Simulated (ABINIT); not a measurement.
**AlP (F-43m): a self-consistent loop beyond G0W0, cycle by cycle**

How far does self-consistency move the gap of AlP (F-43m)?

Method: PBE and many-body steps on it, plane waves, in ABINIT 10.8.3.

The database entry behind the starting cell differs from later determinations by our own check (0.1 to 0.3 % short, probably kX units), so it need not match the best structure at ambient conditions.

## Step 1: Starting point

Symmetry: F-43m, No. 216, cubic system. The conventional cell has a = 5.451 Å, b = 5.451 Å, c = 5.451 Å, α = 90.00°, β = 90.00°, γ = 90.00°. Nearest to Al lie 4 P at 2.36 Å. P has 4 Al at 2.36 Å nearest. Farther neighbours are not listed.

The cell and positions come from the Crystallography Open Database and are kept as given unless a step says otherwise.

## Step 2: Empty states on the mesh, 4×4×4 mesh, 118 bands

This step: ABINIT 10.8.3; DFT, PBE, plane waves, norm-conserving pseudopotentials.

The sums over transitions need many empty states on a uniform mesh; this step solves for them.

Input file run.abi:

```
acell 3*1.0 Angstrom
rprim 
  -0.000000000000 2.725500000000 2.725500000000
  2.725500000000 -0.000000000000 2.725500000000
  2.725500000000 2.725500000000 -0.000000000000
ntypat 2
znucl 13 15
natom 2
typat 1 2
xred 
  0.000000000000 0.000000000000 0.000000000000
  0.250000000000 0.250000000000 0.250000000000
pp_dirpath "pseudos"
pseudos "Al.upf, P.upf"
ecut 18
ngkpt 4 4 4
nshiftk 1
shiftk 0 0 0
kptopt 1
chksymbreak 0
irdden 1
istwfk *1
nband 118
prtvol 0
optdriver 6
gwr_task "HDIAGO"
paral_kgb 0
occopt 1
indata_prefix "in"
outdata_prefix "out"
tmpdata_prefix "tmp"
```

On the command line:

```console
OMP_NUM_THREADS=1 mpirun -n 4 abinit run.abi > log
```

What it wrote:

```text
.Version 10.8.3 of ABINIT. v10.8.2 released Aug 2026.

 Symmetries : space group F-4 3 m (#216); Bravais cF (face-center cubic)
[... echo of the input left out ...]
== DATASET  1 ==================================================================
-   mpi_nproc: 4, omp_nthreads: 1 (-1 if OMP is not activated)

--- !DatasetInfo
iteration_state: {dtset: 1, }
dimensions: {natom: 2, nkpt: 8, mband: 118, nsppol: 1, nspinor: 1, nspden: 1, mpw: 1008, }
cutoff_energies: {ecut:  18.0, pawecutdg:  -1.0, }
[...]
Indirect band gap semiconductor
 Fundamental gap:     1.564 (eV)
   VBM:     3.875 (eV) at k: [ 0.0000E+00,  0.0000E+00,  0.0000E+00]
   CBM:     5.439 (eV) at k: [ 5.0000E-01,  5.0000E-01,  0.0000E+00]
 Direct gap:         3.325 (eV) at k: [ 0.0000E+00,  0.0000E+00,  0.0000E+00]

== END DATASET(S) ==============================================================
================================================================================

 -outvars: echo values of variables after computation  --------
           etotal      0.0000000000E+00
            nband         118
             nkpt           8
          spgroup         216
 [... the other variables as echoed above ...]

 Calculation completed.
```

Run time: 3.7 s. Hardware: 4 MPI ranks of Arm Neoverse V2, shared host; peak memory 0.39 GiB.

This step gave:

```yaml
gap: 1.564 eV
k_of_the_valence_top: 0, 0, 0
k_of_the_conduction_bottom: 0.5, 0.5, 0
least_direct_gap: 3.325 eV
k_points_computed: 8
lowest_point_of_the_top_converged_band_above_the_valence_top: 94.5968 eV
```

On this mesh the gap is 1.564 eV.

The density comes from a self-consistent run that is not shown.

## Step 3: Screening, 4×4×4 mesh, 110 bands, screening to 130.6 eV

The RPA dielectric matrix is built and inverted for each q.

This step: RPA screening on PBE, plane waves, norm-conserving pseudopotentials.

run.abi, as its differences from that of step 2:

```diff
@@ -20,10 +20,11 @@
 chksymbreak 0
-irdden 1
 istwfk *1
-nband 118
-prtvol 0
-optdriver 6
-gwr_task "HDIAGO"
-paral_kgb 0
 occopt 1
+irdwfk 1
+optdriver 3
+nband 110
+ecuteps 4.8
+inclvkb 2
+awtr 1
+symchi 1
 indata_prefix "in"
```

What it wrote:

```text
.Version 10.8.3 of ABINIT. v10.8.2 released Aug 2026.

 Symmetries : space group F-4 3 m (#216); Bravais cF (face-center cubic)
[... echo of the input left out ...]
== DATASET  1 ==================================================================
-   mpi_nproc: 4, omp_nthreads: 1 (-1 if OMP is not activated)

--- !DatasetInfo
iteration_state: {dtset: 1, }
dimensions: {natom: 2, nkpt: 8, mband: 110, nsppol: 1, nspinor: 1, nspden: 1, mpw: 1008, }
cutoff_energies: {ecut:  18.0, pawecutdg:  -1.0, }
electrons: {nelect:   8.00000000E+00, charge:   0.00000000E+00, occopt:   1.00000000E+00, tsmear:   1.00000000E-02, }

 SCREENING: Calculation of the susceptibility and dielectric matrices

 Based on a program developped by R.W. Godby, V. Olevano, G. Onida, and L. Reining.
 Incorporated in ABINIT by V. Olevano, G.-M. Rignanese, and M. Torrent.
.Using double precision arithmetic ; gwpc =  8

[... cell and pseudopotentials left out ...]
--------------------------------------------------------------------------------

 ==== K-mesh for the wavefunctions ====
 Number of points in the irreducible wedge :     8
[... list of points left out ...]
 Together with 24 symmetry operations and time-reversal symmetry
 yields    64 points in the full Brillouin Zone.

 ==== Q-mesh for the screening function ====
 Number of points in the irreducible wedge :     8
[... list of points left out ...]
 Together with 24 symmetry operations and time-reversal symmetry
 yields    64 points in the full Brillouin Zone.

 setmesh: FFT mesh size selected  =    24x   24x   24
          total number of points  =        13824

 vcoul_init : cutoff-mode = AUXILIARY_FUNCTION
 q-points for optical limit:   1
     1)      0.000010    0.000020    0.000030

- screening: taking advantage of time-reversal symmetry
- Maximum band index for partially occupied states nbvw = 4
- Remaining bands to be divided among processors   nbcw = 106
- Number of bands treated by each node ~26

 Number of electrons calculated from density =    8.0000; Expected =    8.0000
 average of density, n =  0.029277
 r_s =    2.0128
 omega_plasma =   16.5051 [eV]

 calculating chi0 at frequencies [eV] :
  1    0.000000E+00    0.000000E+00
  2    0.000000E+00    1.650509E+01

--------------------------------------------------------------------------------
  q-point number  1        q = ( 0.000000, 0.000000, 0.000000) [r.l.u.]
--------------------------------------------------------------------------------
[... chi0 elements left out ...]
 For q-point:  0.000010 0.000020 0.000030
  dielectric constant =  10.7007
  dielectric constant without local fields =  12.1868

  Average fulfillment of the sum rule on Im[epsilon] for q-point    1 :     89.56  [%]
[... wings left out ...]
  q-point number  2        q = ( 0.250000, 0.000000, 0.000000) [r.l.u.]
--------------------------------------------------------------------------------
[... chi0 elements left out ...]
  Average fulfillment of the sum rule on Im[epsilon] for q-point    2 :     91.95  [%]

 [... 6 further q-points ...]
```

Elapsed: 6 s, on 4 MPI ranks; peak memory 0.48 GiB.

Numbers from this step:

| Item | Value |
| --- | --- |
| ε∞ with local fields, on this mesh, along the program's q direction | 10.70 |
| the same without local fields | 12.19 |
| plasma frequency | 16.51 eV |
| plane waves in the screening matrix | 137 |

Local fields lower ε∞ by 12 %. On a Γ-centred mesh this coarse the value itself is usually too large, while a short band sum pulls it down.

## Step 4: G0W0

The self-energy is evaluated for the states that the input lists, and the levels follow from it, in one-shot runs by the linearised quasiparticle equation.

This step: G0W0 on PBE, plane waves, norm-conserving pseudopotentials.

run.abi, as its differences from that of step 3:

```diff
@@ -23,8 +23,17 @@
 irdwfk 1
-optdriver 3
+optdriver 4
 nband 110
+gwcalctyp 0
+ecutsigx 18
+symsigma 1
+nkptgw 2
+kptgw 
+  0.0000000000 0.0000000000 0.0000000000
+  0.5000000000 0.5000000000 0.0000000000
+bdgw 
+  2 8
+  3 6
 ecuteps 4.8
-inclvkb 2
-awtr 1
-symchi 1
+irdscr 1
+ppmodel 1
 indata_prefix "in"
```

What it wrote:

```text
.Version 10.8.3 of ABINIT. v10.8.2 released Aug 2026.

 Symmetries : space group F-4 3 m (#216); Bravais cF (face-center cubic)
[... echo of the input left out ...]
== DATASET  1 ==================================================================
-   mpi_nproc: 4, omp_nthreads: 1 (-1 if OMP is not activated)

--- !DatasetInfo
iteration_state: {dtset: 1, }
dimensions: {natom: 2, nkpt: 8, mband: 110, nsppol: 1, nspinor: 1, nspden: 1, mpw: 1008, }
cutoff_energies: {ecut:  18.0, pawecutdg:  -1.0, }
electrons: {nelect:   8.00000000E+00, charge:   0.00000000E+00, occopt:   1.00000000E+00, tsmear:   1.00000000E-02, }

 SIGMA: Calculation of the GW corrections

 Based on a program developped by R.W. Godby, V. Olevano, G. Onida, and L. Reining.
 Incorporated in ABINIT by V. Olevano, G.-M. Rignanese, and M. Torrent.
.Using double precision arithmetic ; gwpc =  8

[... cell and pseudopotentials left out ...]
--------------------------------------------------------------------------------

 ==== K-mesh for the wavefunctions ====
 Number of points in the irreducible wedge :     8
[... list of points left out ...]
 Together with 24 symmetry operations and time-reversal symmetry
 yields    64 points in the full Brillouin Zone.

 ==== Q-mesh for screening function ====
 Number of points in the irreducible wedge :     8
[... list of points left out ...]
 Together with 24 symmetry operations and time-reversal symmetry
 yields    64 points in the full Brillouin Zone.

 vcoul_init : cutoff-mode = AUXILIARY_FUNCTION
 q-points for optical limit:   1
     1)      0.000010    0.000020    0.000030
 setmesh: FFT mesh size selected  =    27x   27x   27
          total number of points  =        19683

 Number of electrons calculated from density =    8.0000; Expected =    8.0000
 average of density, n =  0.029277
 r_s =    2.0128
 omega_plasma =   16.5051 [eV]

 === KS Band Gaps ===
  >>>> For spin  1
   Minimum direct gap =   3.3252 [eV], located at k-point      :   0.0000  0.0000  0.0000
   Fundamental gap    =   1.5639 [eV], Top of valence bands at :   0.0000  0.0000  0.0000
                                       Bottom of conduction at :   0.5000  0.5000  0.0000
 SIGMA fundamental parameters:
 PLASMON POLE MODEL  1
 number of plane-waves for SigmaX                  965
 number of plane-waves for SigmaC and W            137
 number of plane-waves for wavefunctions           965
 number of bands                                   110
 number of independent spin polarizations            1
 number of spinorial components                      1
 number of k-points in IBZ                           8
 number of q-points in IBZ                           8
 number of symmetry operations                      24
 number of k-points in BZ                           64
 number of q-points in BZ                           64
 number of frequencies for dSigma/dE                 9
 frequency step for dSigma/dE [eV]                0.25
 number of omega for Sigma on real axis              0
 max omega for Sigma on real axis  [eV]           0.00
 zcut for avoiding poles [eV]                     0.10

 EPSILON^-1 parameters (SCR file):
 dimension of the eps^-1 matrix on file            137
 dimension of the eps^-1 matrix used               137
 number of plane-waves for wavefunctions           965
 number of bands                                   110
 number of q-points in IBZ                           8
 number of frequencies                               2
 number of real frequencies                          1
 number of imag frequencies                          1

 matrix elements of self-energy operator (all in [eV])

 Perturbative Calculation

--- !SelfEnergy_ee
iteration_state: {dtset: 1, }
kpoint     : [   0.000,    0.000,    0.000, ]
spin       : 1
KS_gap     :    3.325
QP_gap     :    4.222
Delta_QP_KS:    0.897
data: !SigmaeeData |
     Band     E0 <VxcDFT>   SigX SigC(E0)      Z dSigC/dE  Sig(E)    E-E0       E
        2   3.875 -11.917 -14.194   1.398   0.766  -0.305 -12.590  -0.674   3.201
        3   3.875 -11.917 -14.194   1.398   0.766  -0.305 -12.590  -0.674   3.201
        4   3.875 -11.917 -14.194   1.398   0.766  -0.305 -12.590  -0.674   3.201
        5   7.200 -10.063  -5.461  -4.315   0.780  -0.282  -9.840   0.223   7.423
        6   8.440  -9.549  -4.917  -4.302   0.777  -0.286  -9.292   0.256   8.696
        7   8.440  -9.549  -4.917  -4.302   0.777  -0.286  -9.292   0.256   8.696
        8   8.440  -9.549  -4.917  -4.302   0.777  -0.286  -9.292   0.256   8.696

--- !SelfEnergy_ee
iteration_state: {dtset: 1, }
kpoint     : [   0.500,    0.500,    0.000, ]
spin       : 1
KS_gap     :    3.679
QP_gap     :    4.542
Delta_QP_KS:    0.863
data: !SigmaeeData |
     Band     E0 <VxcDFT>   SigX SigC(E0)      Z dSigC/dE  Sig(E)    E-E0       E
        3   1.760 -10.976 -14.079   2.055   0.756  -0.322 -11.769  -0.793   0.967
        4   1.760 -10.976 -14.079   2.055   0.756  -0.322 -11.769  -0.793   0.967
        5   5.439  -8.285  -4.492  -3.705   0.795  -0.258  -8.215   0.070   5.509
        6   6.343  -9.002  -4.950  -3.795   0.791  -0.265  -8.799   0.203   6.547

== END DATASET(S) ==============================================================
================================================================================

 -outvars: echo values of variables after computation  --------
           etotal      0.0000000000E+00
            nband         110
             nkpt           8
          spgroup         216
 [... the other variables as echoed above ...]

 Calculation completed.
```

Wall time 4.3 s (4 MPI ranks); peak memory 0.49 GiB.

This step gave:

| Item | Value |
| --- | --- |
| G0W0 gap on the points computed | 2.308 eV |
| starting gap on the mesh | 1.564 eV |
| k of the valence top | 0, 0, 0 |
| k of the conduction bottom | 0.5, 0.5, 0 |
| Z at the valence top | 0.766 |
| Z at the conduction bottom | 0.795 |
| least direct G0W0 gap on the computed points | 4.222 eV |

The gap on the mesh goes from 1.56 eV to 2.31 eV, a correction of +0.74 eV.

## Step 5: evGW0, cycle 1

This step: evGW0 on PBE, plane waves, norm-conserving pseudopotentials.

run.abi, as its differences from that of step 4:

```diff
@@ -25,12 +25,24 @@
 nband 110
-gwcalctyp 0
+gwcalctyp 10
 ecutsigx 18
 symsigma 1
-nkptgw 2
+nkptgw 8
 kptgw 
   0.0000000000 0.0000000000 0.0000000000
+  0.2500000000 0.0000000000 0.0000000000
+  0.5000000000 0.0000000000 0.0000000000
+  0.2500000000 0.2500000000 0.0000000000
+  0.5000000000 0.2500000000 0.0000000000
+  -0.2500000000 0.2500000000 0.0000000000
   0.5000000000 0.5000000000 0.0000000000
+  -0.2500000000 0.5000000000 0.2500000000
 bdgw 
-  2 8
-  3 6
+  1 8
+  1 8
+  1 8
+  1 8
+  1 8
+  1 8
+  1 8
+  1 8
 ecuteps 4.8
```

What it wrote:

```text
.Version 10.8.3 of ABINIT. v10.8.2 released Aug 2026.

 Symmetries : space group F-4 3 m (#216); Bravais cF (face-center cubic)
[... echo of the input left out ...]
== DATASET  1 ==================================================================
-   mpi_nproc: 4, omp_nthreads: 1 (-1 if OMP is not activated)

--- !DatasetInfo
iteration_state: {dtset: 1, }
dimensions: {natom: 2, nkpt: 8, mband: 110, nsppol: 1, nspinor: 1, nspden: 1, mpw: 1008, }
cutoff_energies: {ecut:  18.0, pawecutdg:  -1.0, }
electrons: {nelect:   8.00000000E+00, charge:   0.00000000E+00, occopt:   1.00000000E+00, tsmear:   1.00000000E-02, }

 SIGMA: Calculation of the GW corrections

 Based on a program developped by R.W. Godby, V. Olevano, G. Onida, and L. Reining.
 Incorporated in ABINIT by V. Olevano, G.-M. Rignanese, and M. Torrent.
.Using double precision arithmetic ; gwpc =  8

[... cell and pseudopotentials left out ...]
--------------------------------------------------------------------------------

 ==== K-mesh for the wavefunctions ====
 Number of points in the irreducible wedge :     8
[... list of points left out ...]
 Together with 24 symmetry operations and time-reversal symmetry
 yields    64 points in the full Brillouin Zone.

 ==== Q-mesh for screening function ====
 Number of points in the irreducible wedge :     8
[... list of points left out ...]
 Together with 24 symmetry operations and time-reversal symmetry
 yields    64 points in the full Brillouin Zone.

 vcoul_init : cutoff-mode = AUXILIARY_FUNCTION
 q-points for optical limit:   1
     1)      0.000010    0.000020    0.000030
 setmesh: FFT mesh size selected  =    27x   27x   27
          total number of points  =        19683

 Number of electrons calculated from density =    8.0000; Expected =    8.0000
[...]
QP_gap     :    4.542
Delta_QP_KS:    0.863
data: !SigmaeeData |
     Band     E_DFT   <VxcDFT>   E(N-1)  <Hhartree>   SigX  SigC[E(N-1)]    Z     dSigC/dE  Sig[E(N)]  DeltaE  E(N)_pert E(N)_diago
[...]
--- !SelfEnergy_ee
iteration_state: {dtset: 1, }
kpoint     : [  -0.250,    0.500,    0.250, ]
spin       : 1
KS_gap     :    7.154
QP_gap     :    8.054
Delta_QP_KS:    0.900
data: !SigmaeeData |
     Band     E_DFT   <VxcDFT>   E(N-1)  <Hhartree>   SigX  SigC[E(N-1)]    Z     dSigC/dE  Sig[E(N)]  DeltaE  E(N)_pert E(N)_diago
[...]
7    10.025    -9.336    10.025    19.361    -4.569    -4.481     0.779    -0.284    -9.113     0.223    10.248    10.311
        8    10.262    -9.169    10.262    19.432    -3.944    -4.968     0.765    -0.307    -8.972     0.197    10.460    10.520

 New Fermi energy :        1.566064E-01 Ha ,    4.261479E+00 eV
 New Exchange energy :    -2.228587E+00 Ha ,   -6.064294E+01 eV

 === QP Band Gaps ===
  >>>> For spin  1
   Minimum direct gap =   4.4904 [eV], located at k-point      :   0.0000  0.0000  0.0000
   Fundamental gap    =   2.5309 [eV], Top of valence bands at :   0.0000  0.0000  0.0000
                                       Bottom of conduction at :   0.5000  0.5000  0.0000

 writing QP data on file : out_QPS

 Convergence of QP corrections
 >>>>> For spin  1 <<<<<
.  kptgw no:  1; Maximum DeltaE = (  -0.674  -0.000) for band index:  3
.  kptgw no:  2; Maximum DeltaE = (  -0.752   0.000) for band index:  2
.  kptgw no:  3; Maximum DeltaE = (  -0.870   0.000) for band index:  2
[...]
.  kptgw no:  7; Maximum DeltaE = (  -0.820   0.017) for band index:  2
.  kptgw no:  8; Maximum DeltaE = (  -0.808  -0.000) for band index:  3

== END DATASET(S) ==============================================================
================================================================================

 -outvars: echo values of variables after computation  --------
           etotal      0.0000000000E+00
            nband         110
             nkpt           8
          spgroup         216
 [... the other variables as echoed above ...]

 Calculation completed.
```

Wall time 31 s (4 MPI ranks); peak memory 0.55 GiB; 2 min of CPU time.

Numbers from this step:

```
quasiparticle gap on the mesh                         : 2.531 eV
gap of the density functional on the mesh             : 1.564 eV
k of the valence top                                  : 0, 0, 0
k of the conduction bottom                            : 0.5, 0.5, 0
Z at the valence top                                  : 0.766
Z at the conduction bottom                            : 0.795
least direct quasiparticle gap on the computed points : 4.49 eV
```

Against G0W0 in ABINIT (4×4×4 mesh, 110 bands, screening to 130.6 eV, Godby-Needs plasmon pole), the gap moves by +0.223 eV. This first cycle still uses the starting levels; it takes the full correction, at all points of the mesh, and its linearised value is 2.308 eV.

## Step 6: evGW0, cycle 2

The corrected levels of the last cycle go back in.

run.abi, as its differences from that of step 5:

```diff
@@ -50,2 +50,3 @@
 ppmodel 1
+irdqps 1
 indata_prefix "in"
```

What it wrote:

```text
.Version 10.8.3 of ABINIT. v10.8.2 released Aug 2026.

 Symmetries : space group F-4 3 m (#216); Bravais cF (face-center cubic)
[... echo of the input left out ...]
== DATASET  1 ==================================================================
-   mpi_nproc: 4, omp_nthreads: 1 (-1 if OMP is not activated)

--- !DatasetInfo
iteration_state: {dtset: 1, }
dimensions: {natom: 2, nkpt: 8, mband: 110, nsppol: 1, nspinor: 1, nspden: 1, mpw: 1008, }
cutoff_energies: {ecut:  18.0, pawecutdg:  -1.0, }
[...]
.  kptgw no:  3; Maximum DeltaE = (  -0.204   0.000) for band index:  1
[...]
.  kptgw no:  7; Maximum DeltaE = (  -0.104  -0.026) for band index:  1
.  kptgw no:  8; Maximum DeltaE = (  -0.086   0.009) for band index:  1

== END DATASET(S) ==============================================================
================================================================================

 -outvars: echo values of variables after computation  --------
           etotal      0.0000000000E+00
            nband         110
             nkpt           8
          spgroup         216
 [... the other variables as echoed above ...]

 Calculation completed.
```

The job ended after 31 s (4 MPI ranks; peak memory 0.55 GiB).

This step gave:

```
quasiparticle gap on the mesh                         : 2.424 eV
gap of the density functional on the mesh             : 1.564 eV
k of the valence top                                  : 0, 0, 0
k of the conduction bottom                            : 0.5, 0.5, 0
least direct quasiparticle gap on the computed points : 4.353 eV
```

Against the cycle before, the gap moves by −0.107 eV.

[end of part 1 of 3]

[Paths, hosts, dates, memory and timing lines, banners, echoed tables and standing remarks are left out of the program output.]

[Logs are printed without paths, hosts, clocks, repeated set-up lines and the standing remarks that a program may print on its own settings, such as how far it seeks lower states.]

[Runs of the session that timed out or met a known fault of the program may be left out.]

[Hosts, paths, dates, database ids (printed as entryN), source tags and the programs' standing remarks are cut or masked in the printed files.]

[G0W0 gaps are taken among the corrected bands and points alone; a level outside them can change the order at an edge.]

[Where the unnamed code stands beside ABINIT at settings called matched, ABINIT's density can come from a denser mesh and the files from another edition; pairs whose starting gaps differed by over 0.03 eV were left out, so agreement reads better than it is.]
